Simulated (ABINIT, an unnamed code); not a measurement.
# A GW chain in ABINIT: BAs (F-43m), part 2 of 3

Aim: the G0W0 gap of BAs (F-43m) on LDA, step by step.

ABINIT 10.8.3.22 (patched build); LDA and many-body steps on it, plane waves. Known limits of the many-body steps: not at the basis limit; exchange with frozen shells missing; no spin-orbit coupling; coarse k mesh.

So far. Step 2 (Ground state): The gap is indirect, with the least direct gap 2.11 eV higher.

## Step 3: Bands along the symmetry lines

Level of this step: DFT, LDA, plane waves, norm-conserving pseudopotentials (ABINIT).

The cheap functional maps the bands first; the places of the edges decide which points the dearer methods must see.

run.abi

```
acell 3*1.0 Angstrom
rprim 
  -0.000000000000 2.388500000000 2.388500000000
  2.388500000000 -0.000000000000 2.388500000000
  2.388500000000 2.388500000000 -0.000000000000
ntypat 2
znucl 5 33
natom 2
typat 1 2
xred 
  0.000000000000 0.000000000000 0.000000000000
  0.250000000000 0.250000000000 0.250000000000
pp_dirpath "pseudos"
pseudos "B.upf, As.upf"
ecut 34
iscf -2
irdden 1
kptopt 0
nkpt 50
kpt 
  0.00000000 0.00000000 0.00000000
  -0.06250000 -0.06250000 0.00000000
  -0.12500000 -0.12500000 0.00000000
  -0.18750000 -0.18750000 0.00000000
  -0.25000000 -0.25000000 0.00000000
  -0.31250000 -0.31250000 0.00000000
  -0.37500000 -0.37500000 0.00000000
  -0.43750000 -0.43750000 0.00000000
  -0.50000000 -0.50000000 0.00000000
  -0.48437500 -0.48437500 0.03125000
  -0.46875000 -0.46875000 0.06250000
  -0.45312500 -0.45312500 0.09375000
  -0.43750000 -0.43750000 0.12500000
  -0.42187500 -0.42187500 0.15625000
  -0.40625000 -0.40625000 0.18750000
  -0.39062500 -0.39062500 0.21875000
  -0.37500000 -0.37500000 0.25000000
  -0.37500000 0.00000000 0.37500000
  -0.32812500 0.00000000 0.32812500
  -0.28125000 0.00000000 0.28125000
  -0.23437500 0.00000000 0.23437500
  -0.18750000 0.00000000 0.18750000
  -0.14062500 0.00000000 0.14062500
  -0.09375000 0.00000000 0.09375000
  -0.04687500 0.00000000 0.04687500
  0.00000000 0.00000000 0.00000000
  0.00000000 0.00000000 0.06250000
  0.00000000 0.00000000 0.12500000
  0.00000000 0.00000000 0.18750000
  0.00000000 0.00000000 0.25000000
  0.00000000 0.00000000 0.31250000
  0.00000000 0.00000000 0.37500000
  0.00000000 0.00000000 0.43750000
  -0.00000000 -0.00000000 0.50000000
  -0.06250000 -0.03125000 0.46875000
  -0.12500000 -0.06250000 0.43750000
  -0.18750000 -0.09375000 0.40625000
  -0.25000000 -0.12500000 0.37500000
  -0.31250000 -0.15625000 0.34375000
  -0.37500000 -0.18750000 0.31250000
  -0.43750000 -0.21875000 0.28125000
  -0.50000000 -0.25000000 0.25000000
  -0.50000000 -0.28125000 0.21875000
  -0.50000000 -0.31250000 0.18750000
  -0.50000000 -0.34375000 0.15625000
  -0.50000000 -0.37500000 0.12500000
  -0.50000000 -0.40625000 0.09375000
  -0.50000000 -0.43750000 0.06250000
  -0.50000000 -0.46875000 0.03125000
  -0.50000000 -0.50000000 0.00000000
istwfk *1
nband 16
nbdbuf 2
tolwfr 1e-08
nstep 40
prtwf 0
prtvol 0
indata_prefix "in"
outdata_prefix "out"
tmpdata_prefix "tmp"
```

Run with:

```bash
> abinit run.abi > log
```

Numbers of over 12 decimals in the logs are rounded to 6 here.

What it wrote:

```text
.Version 10.8.3.22 of ABINIT. v10.8.2 released Aug 2026.

 Symmetries : space group F-4 3 m (#216); Bravais cF (face-center cubic)
[... echo of the input left out ...]
== DATASET  1 ==================================================================
-   mpi_nproc: 1, omp_nthreads: -1 (-1 if OMP is not activated)

--- !DatasetInfo
iteration_state: {dtset: 1, }
dimensions: {natom: 2, nkpt: 50, mband: 16, nsppol: 1, nspinor: 1, nspden: 1, mpw: 1807, }
cutoff_energies: {ecut:  34.0, pawecutdg:  -1.0, }
electrons: {nelect:   1.80000000E+01, charge:   0.00000000E+00, occopt:   1.00000000E+00, tsmear:   1.00000000E-02, }

 Real(R)+Recip(G) space primitive vectors, cartesian coordinates (Bohr,Bohr^-1):
 R(1)=  0.0000000  4.5136109  4.5136109  G(1)= -0.1107761  0.1107761  0.1107761
 R(2)=  4.5136109  0.0000000  4.5136109  G(2)=  0.1107761 -0.1107761  0.1107761
 R(3)=  4.5136109  4.5136109  0.0000000  G(3)=  0.1107761  0.1107761 -0.1107761
 Unit cell volume ucvol=  1.8390873E+02 bohr^3
 Angles (23,13,12)=  6.00000000E+01  6.00000000E+01  6.00000000E+01 degrees

 getcut: wavevector=  0.0000  0.0000  0.0000  ngfft=  36  36  36
         ecut(hartree)=     34.000   => boxcut(ratio)=   2.14862

--- Pseudopotential description ------------------------------------------------
- B Generated using ONCVPSP code by D. R. Hamann
-  5.00000   3.00000  180309                  znucl, zion, pspdat
12 -1012 1 -1 1498                            pspcod,pspxc,lmax,lloc,mmax
     nproj     2     2     0
  pspatm : epsatm=    3.19369156
         --- l  ekb(1:nproj) -->
             0    8.437831    1.245441
             1   -3.670611   -0.766497
 pspatm: atomic psp has been read  and splines computed

- As Generated using ONCVPSP code by D. R. Hamann
- 33.00000  15.00000  180309                  znucl, zion, pspdat
12 -1012 2 -1 1326                            pspcod,pspxc,lmax,lloc,mmax
     nproj     2     2     2
  pspatm : epsatm=   28.05037194
         --- l  ekb(1:nproj) -->
             0    7.596243    0.856808
[...]
pspatm: atomic psp has been read  and splines computed

--------------------------------------------------------------------------------

================================================================================
 prteigrs : about to open file out_EIG
 Non-SCF case, kpt    1 (  0.00000  0.00000  0.00000), residuals and eigenvalues=
  2.70E-09  4.99E-09  2.57E-09  5.67E-09  9.58E-09  5.51E-09  1.83E-09  3.60E-09
  6.16E-09  2.25E-09  3.33E-09  9.89E-09  2.46E-09  5.12E-09  1.44E-04  3.17E-03
 -1.0868E+00 -1.0868E+00 -1.0868E+00 -1.0860E+00 -1.0860E+00 -3.2904E-01
  2.3668E-01  2.3668E-01  2.3668E-01  3.5665E-01  3.5665E-01  3.5665E-01
  4.0745E-01  5.8131E-01  7.2452E-01  7.2580E-01
 Non-SCF case, kpt    2 ( -0.06250 -0.06250  0.00000), residuals and eigenvalues=
  6.16E-09  1.70E-09  5.37E-09  4.28E-09  2.23E-09  3.96E-09  4.17E-09  3.99E-09
[...]
-1.0866E+00 -1.0865E+00 -1.0865E+00 -1.0858E+00 -1.0857E+00 -3.2591E-01
[...]
4.2183E-01  5.9420E-01  6.6916E-01  7.2889E-01
 Non-SCF case, kpt    3 ( -0.12500 -0.12500  0.00000), residuals and eigenvalues=
[...]
4.4258E-01  6.1212E-01  6.2921E-01  7.3884E-01
[...]
Non-SCF case, kpt   49 ( -0.50000 -0.46875  0.03125), residuals and eigenvalues=
[...]
Non-SCF case, kpt   50 ( -0.50000 -0.50000  0.00000), residuals and eigenvalues=
[...]
-1.0867E+00 -1.0859E+00 -1.0859E+00 -1.0859E+00 -1.0854E+00 -1.7791E-01
 -7.2583E-02  8.7140E-02  8.7140E-02  2.8635E-01  2.8993E-01  6.5043E-01
[...]
--- !ResultsGS
iteration_state: {dtset: 1, }
comment   : Summary of ground state results
lattice_vectors:
- [ -0.0000000,   4.5136109,   4.5136109, ]
- [  4.5136109,  -0.0000000,   4.5136109, ]
- [  4.5136109,   4.5136109,  -0.0000000, ]
lattice_lengths: [   6.38321,    6.38321,    6.38321, ]
lattice_angles: [ 60.000,  60.000,  60.000, ] # degrees, (23, 13, 12)
lattice_volume:   1.8390873E+02
convergence: {deltae:  0.000E+00, res2:  0.000E+00, residm:  9.979E-09, diffor:  0.000E+00, }
etotal    :  -1.08927106E+02
entropy   :   0.00000000E+00
fermie    :   2.36679819E-01
cartesian_stress_tensor: null
pressure_GPa: null
xred      :
- [  0.0000E+00,   0.0000E+00,   0.0000E+00,  B]
- [  2.5000E-01,   2.5000E-01,   2.5000E-01, As]
cartesian_forces: null
force_length_stats: {min: null, max: null, mean: null, }

 Integrated electronic density in atomic spheres:
 ------------------------------------------------
 Atom  Sphere_radius  Integrated_density
[...]
================================================================================

 ----iterations are completed or convergence reached----

 Mean square residual over all n,k,spin=   55.221E-10; max=  99.793E-10
 reduced coordinates (array xred) for    2 atoms
       0.000000000000      0.000000000000      0.000000000000
       0.250000000000      0.250000000000      0.250000000000

 cartesian coordinates (angstrom) at end:
    1      0.000000     0.000000     0.000000
    2      1.194250     1.194250     1.194250
 length scales=  1.889726125908  1.889726125908  1.889726125908 bohr
              =  1.000000000000  1.000000000000  1.000000000000 angstroms
 prteigrs : about to open file out_EIG
 Eigenvalues (hartree) for nkpt=  50  k points:
 kpt#   1, nband= 16, wtk=  1.00000, kpt=  0.0000  0.0000  0.0000 (reduced coord)
[...]
kpt#   2, nband= 16, wtk=  1.00000, kpt= -0.0625 -0.0625  0.0000 (reduced coord)
[...]
kpt#   3, nband= 16, wtk=  1.00000, kpt= -0.1250 -0.1250  0.0000 (reduced coord)
[...]
kpt#  49, nband= 16, wtk=  1.00000, kpt= -0.5000 -0.4687  0.0313 (reduced coord)
[...]
kpt#  50, nband= 16, wtk=  1.00000, kpt= -0.5000 -0.5000  0.0000 (reduced coord)
  -1.08669   -1.08586   -1.08586   -1.08585   -1.08544   -0.17791   -0.07258    0.08714
   0.08714    0.28635    0.28993    0.65043    0.65043    0.70242    0.86480    0.89917

== END DATASET(S) ==============================================================
================================================================================

 -outvars: echo values of variables after computation  --------
            nband          16
             nkpt          50
          spgroup         216
 [... the other variables as echoed above ...]

 Calculation completed.
```

This step gave:

```yaml
gap: 1.158 eV
k_of_the_valence_top: 0, 0, 0
k_of_the_conduction_bottom: -0.375, -0.375, 0
least_direct_gap: 3.265 eV
```

The gap is 1.158 eV, as in the run before at this level.

The electronic bands at the labelled points (eV, zero at the top of the highest filled band):

```
    point  band 6  band 7  band 8  band 9  band 10  band 11  band 12  band 13
        Γ  -15.39    0.00    0.00    0.00     3.26     3.26     3.26     4.65
  halfway  -14.06   -4.07   -2.70   -2.70     1.63     4.49     7.36     7.36
        X  -11.28   -8.42   -4.07   -4.07     1.35     1.45    11.26    11.26
  halfway  -11.25   -8.30   -4.91   -3.92     1.56     2.76    10.61    10.69
        U  -11.32   -8.03   -5.96   -3.48     2.01     5.50     9.17     9.67
jump to K  -11.32   -8.03   -5.96   -3.48     2.01     5.50     9.17     9.67
  halfway  -13.92   -5.11   -3.78   -1.13     3.95     4.89     5.75     6.93
        Γ  -15.39    0.00    0.00    0.00     3.26     3.26     3.26     4.65
  halfway  -14.40   -4.92   -1.14   -1.14     3.04     4.64     4.64     7.82
        L  -12.55   -8.74   -1.81   -1.81     2.68     4.78     4.78     8.75
  halfway  -11.99   -8.23   -4.54   -3.07     3.93     4.75     7.42     8.98
        W  -11.12   -7.93   -5.49   -5.20     5.22     5.87     6.72     7.06
  halfway  -11.21   -8.21   -4.81   -4.70     2.89     2.92     9.65     9.89
        X  -11.28   -8.42   -4.07   -4.07     1.35     1.45    11.26    11.26
```

The electronic bands as a text plot (rows in eV, shown from -8.0 to 7.2 only):

```
    6.8 |                   +++++++        +            +++
    6.2 |    +                     ++    ++          +
    5.6 |  +++            +   +++                   +   ++++
    4.9 |++++            +      +++  ++++   ++++++++  ++ +++
    4.3 |     ++                 ++++      +        ++ ++   +
    3.7 | +     ++      +     ++++++++  +++          ++
    3.1 |++            +    ++       +++ +++++++  +++        +
    2.4 |  ++     +        +                    ++            +
    1.8 |    +++   ++ +++++                                    ++
    1.2 |       +++++++                                         +
    0.5 |
   -0.1 |**                        ******
   -0.7 | *                      **  *  ****
   -1.4 |  **                   *  **       ****
   -2.0 |    *                **   **    **     *****
   -2.6 |    ***            **   **                 **
   -3.3 |       **        **               *          *
   -3.9 |     **  ********      ***                  * *        *
   -4.5 |             *       **                      * **   ***
   -5.2 |       **     **       *           *          *  ***
   -5.8 |                *****                          ***
   -6.4 |                     **             **
   -7.1 |         *         **
   -7.7 |          **      *                   *        ****
         Γ           X  U|K            Γ         L        W     X
```

## Step 4: Empty states on the mesh, 4×4×4 mesh, 98 bands

The sums over transitions need many empty states on a uniform mesh; this step solves for them.

run.abi

```
acell 3*1.0 Angstrom
rprim 
  -0.000000000000 2.388500000000 2.388500000000
  2.388500000000 -0.000000000000 2.388500000000
  2.388500000000 2.388500000000 -0.000000000000
ntypat 2
znucl 5 33
natom 2
typat 1 2
xred 
  0.000000000000 0.000000000000 0.000000000000
  0.250000000000 0.250000000000 0.250000000000
pp_dirpath "pseudos"
pseudos "B.upf, As.upf"
ecut 34
ngkpt 4 4 4
nshiftk 1
shiftk 0 0 0
kptopt 1
chksymbreak 0
iscf -2
irdden 1
istwfk *1
nband 98
nbdbuf 8
tolwfr 1e-09
nstep 60
prtvol 0
indata_prefix "in"
outdata_prefix "out"
tmpdata_prefix "tmp"
```

Run with:

```bash
> abinit run.abi > log
```

What it wrote:

```text
.Version 10.8.3.22 of ABINIT. v10.8.2 released Aug 2026.

 Symmetries : space group F-4 3 m (#216); Bravais cF (face-center cubic)
[... echo of the input left out ...]
== DATASET  1 ==================================================================
-   mpi_nproc: 1, omp_nthreads: -1 (-1 if OMP is not activated)

--- !DatasetInfo
iteration_state: {dtset: 1, }
dimensions: {natom: 2, nkpt: 8, mband: 98, nsppol: 1, nspinor: 1, nspden: 1, mpw: 1807, }
cutoff_energies: {ecut:  34.0, pawecutdg:  -1.0, }
electrons: {nelect:   1.80000000E+01, charge:   0.00000000E+00, occopt:   1.00000000E+00, tsmear:   1.00000000E-02, }

 Real(R)+Recip(G) space primitive vectors, cartesian coordinates (Bohr,Bohr^-1):
 R(1)=  0.0000000  4.5136109  4.5136109  G(1)= -0.1107761  0.1107761  0.1107761
 R(2)=  4.5136109  0.0000000  4.5136109  G(2)=  0.1107761 -0.1107761  0.1107761
 R(3)=  4.5136109  4.5136109  0.0000000  G(3)=  0.1107761  0.1107761 -0.1107761
 Unit cell volume ucvol=  1.8390873E+02 bohr^3
 Angles (23,13,12)=  6.00000000E+01  6.00000000E+01  6.00000000E+01 degrees

 getcut: wavevector=  0.0000  0.0000  0.0000  ngfft=  36  36  36
         ecut(hartree)=     34.000   => boxcut(ratio)=   2.14862

--- Pseudopotential description ------------------------------------------------
- B Generated using ONCVPSP code by D. R. Hamann
-  5.00000   3.00000  180309                  znucl, zion, pspdat
12 -1012 1 -1 1498                            pspcod,pspxc,lmax,lloc,mmax
     nproj     2     2     0
  pspatm : epsatm=    3.19369156
         --- l  ekb(1:nproj) -->
             0    8.437831    1.245441
             1   -3.670611   -0.766497
 pspatm: atomic psp has been read  and splines computed

- As Generated using ONCVPSP code by D. R. Hamann
- 33.00000  15.00000  180309                  znucl, zion, pspdat
12 -1012 2 -1 1326                            pspcod,pspxc,lmax,lloc,mmax
     nproj     2     2     2
  pspatm : epsatm=   28.05037194
         --- l  ekb(1:nproj) -->
             0    7.596243    0.856808
[...]
pspatm: atomic psp has been read  and splines computed

--------------------------------------------------------------------------------

================================================================================
 prteigrs : about to open file out_EIG
 Non-SCF case, kpt    1 (  0.00000  0.00000  0.00000), residuals and eigenvalues=
  1.46E-10  3.27E-10  1.43E-10  3.41E-10  4.52E-10  4.04E-11  7.65E-11  1.33E-10
  3.92E-10  4.65E-11  7.94E-11  1.16E-10  9.44E-11  4.81E-11  4.53E-11  5.30E-10
  3.79E-11  8.33E-11  1.23E-10  9.95E-11  4.37E-11  4.12E-10  9.45E-10  4.72E-11
[...]
7.32E-05  2.46E-05
 -1.0868E+00 -1.0868E+00 -1.0868E+00 -1.0860E+00 -1.0860E+00 -3.2904E-01
  2.3668E-01  2.3668E-01  2.3668E-01  3.5665E-01  3.5665E-01  3.5665E-01
  4.0745E-01  5.8131E-01  7.2431E-01  7.2431E-01  7.6502E-01  7.6502E-01
[...]
4.2785E+00  4.2785E+00  4.2851E+00  4.2851E+00  4.2851E+00  4.2921E+00
  4.3636E+00  4.3636E+00  4.3636E+00  4.5124E+00  4.5135E+00  4.5140E+00
  4.5145E+00  4.5199E+00
 prteigrs : prtvol=0 or 1, do not print more k-points.

--- !ResultsGS
iteration_state: {dtset: 1, }
comment   : Summary of ground state results
lattice_vectors:
- [ -0.0000000,   4.5136109,   4.5136109, ]
- [  4.5136109,  -0.0000000,   4.5136109, ]
- [  4.5136109,   4.5136109,  -0.0000000, ]
lattice_lengths: [   6.38321,    6.38321,    6.38321, ]
lattice_angles: [ 60.000,  60.000,  60.000, ] # degrees, (23, 13, 12)
lattice_volume:   1.8390873E+02
convergence: {deltae:  0.000E+00, res2:  0.000E+00, residm:  9.946E-10, diffor:  0.000E+00, }
etotal    :  -1.08927106E+02
entropy   :   0.00000000E+00
fermie    :   2.36679819E-01
cartesian_stress_tensor: null
pressure_GPa: null
xred      :
- [  0.0000E+00,   0.0000E+00,   0.0000E+00,  B]
- [  2.5000E-01,   2.5000E-01,   2.5000E-01, As]
cartesian_forces: null
force_length_stats: {min: null, max: null, mean: null, }

 Integrated electronic density in atomic spheres:
 ------------------------------------------------
 Atom  Sphere_radius  Integrated_density
[...]
================================================================================

 ----iterations are completed or convergence reached----

 Mean square residual over all n,k,spin=   38.201E-11; max=  99.462E-11
 reduced coordinates (array xred) for    2 atoms
       0.000000000000      0.000000000000      0.000000000000
       0.250000000000      0.250000000000      0.250000000000

 cartesian coordinates (angstrom) at end:
    1      0.000000     0.000000     0.000000
    2      1.194250     1.194250     1.194250
 length scales=  1.889726125908  1.889726125908  1.889726125908 bohr
              =  1.000000000000  1.000000000000  1.000000000000 angstroms
 prteigrs : about to open file out_EIG
 Eigenvalues (hartree) for nkpt=   8  k points:
 kpt#   1, nband= 98, wtk=  0.01563, kpt=  0.0000  0.0000  0.0000 (reduced coord)
[...]
4.11898    4.22843    4.22843    4.22843    4.27854    4.27854    4.28509    4.28509
   4.28509    4.29212    4.36360    4.36360    4.36360    4.51237    4.51349    4.51401
   4.51451    4.51985
 prteigrs : prtvol=0 or 1, do not print more k-points.

== END DATASET(S) ==============================================================
================================================================================

 -outvars: echo values of variables after computation  --------
            nband          98
             nkpt           8
          spgroup         216
 [... the other variables as echoed above ...]

 Calculation completed.
```

This step gave:

```
gap                                                           : 1.352 eV
k of the valence top                                          : 0, 0, 0
k of the conduction bottom                                    : 0.5, 0.5, 0
least direct gap                                              : 3.265 eV
k points computed                                             : 8
lowest point of the top converged band, above the valence top : 104.1148 eV
```

On this mesh the gap is 1.352 eV. The earlier step found 1.158 eV, so this mesh misses an edge.

(Part 2 of 3 ends here.)

[Paths, hosts, dates, memory and timing lines, banners, echoed tables and standing remarks are left out of the program output.]

[Logs are printed without paths, hosts, clocks, repeated set-up lines and the standing remarks that a program may print on its own settings, such as how far it seeks lower states.]

[Runs of the session that timed out or met a known fault of the program may be left out.]

[Hosts, paths, dates, database ids (printed as entryN), source tags and the programs' standing remarks are cut or masked in the printed files.]

[G0W0 gaps are taken among the corrected bands and points alone; a level outside them can change the order at an edge.]

[Where the unnamed code stands beside ABINIT at settings called matched, ABINIT's density can come from a denser mesh and the files from another edition; pairs whose starting gaps differed by over 0.03 eV were left out, so agreement reads better than it is.]
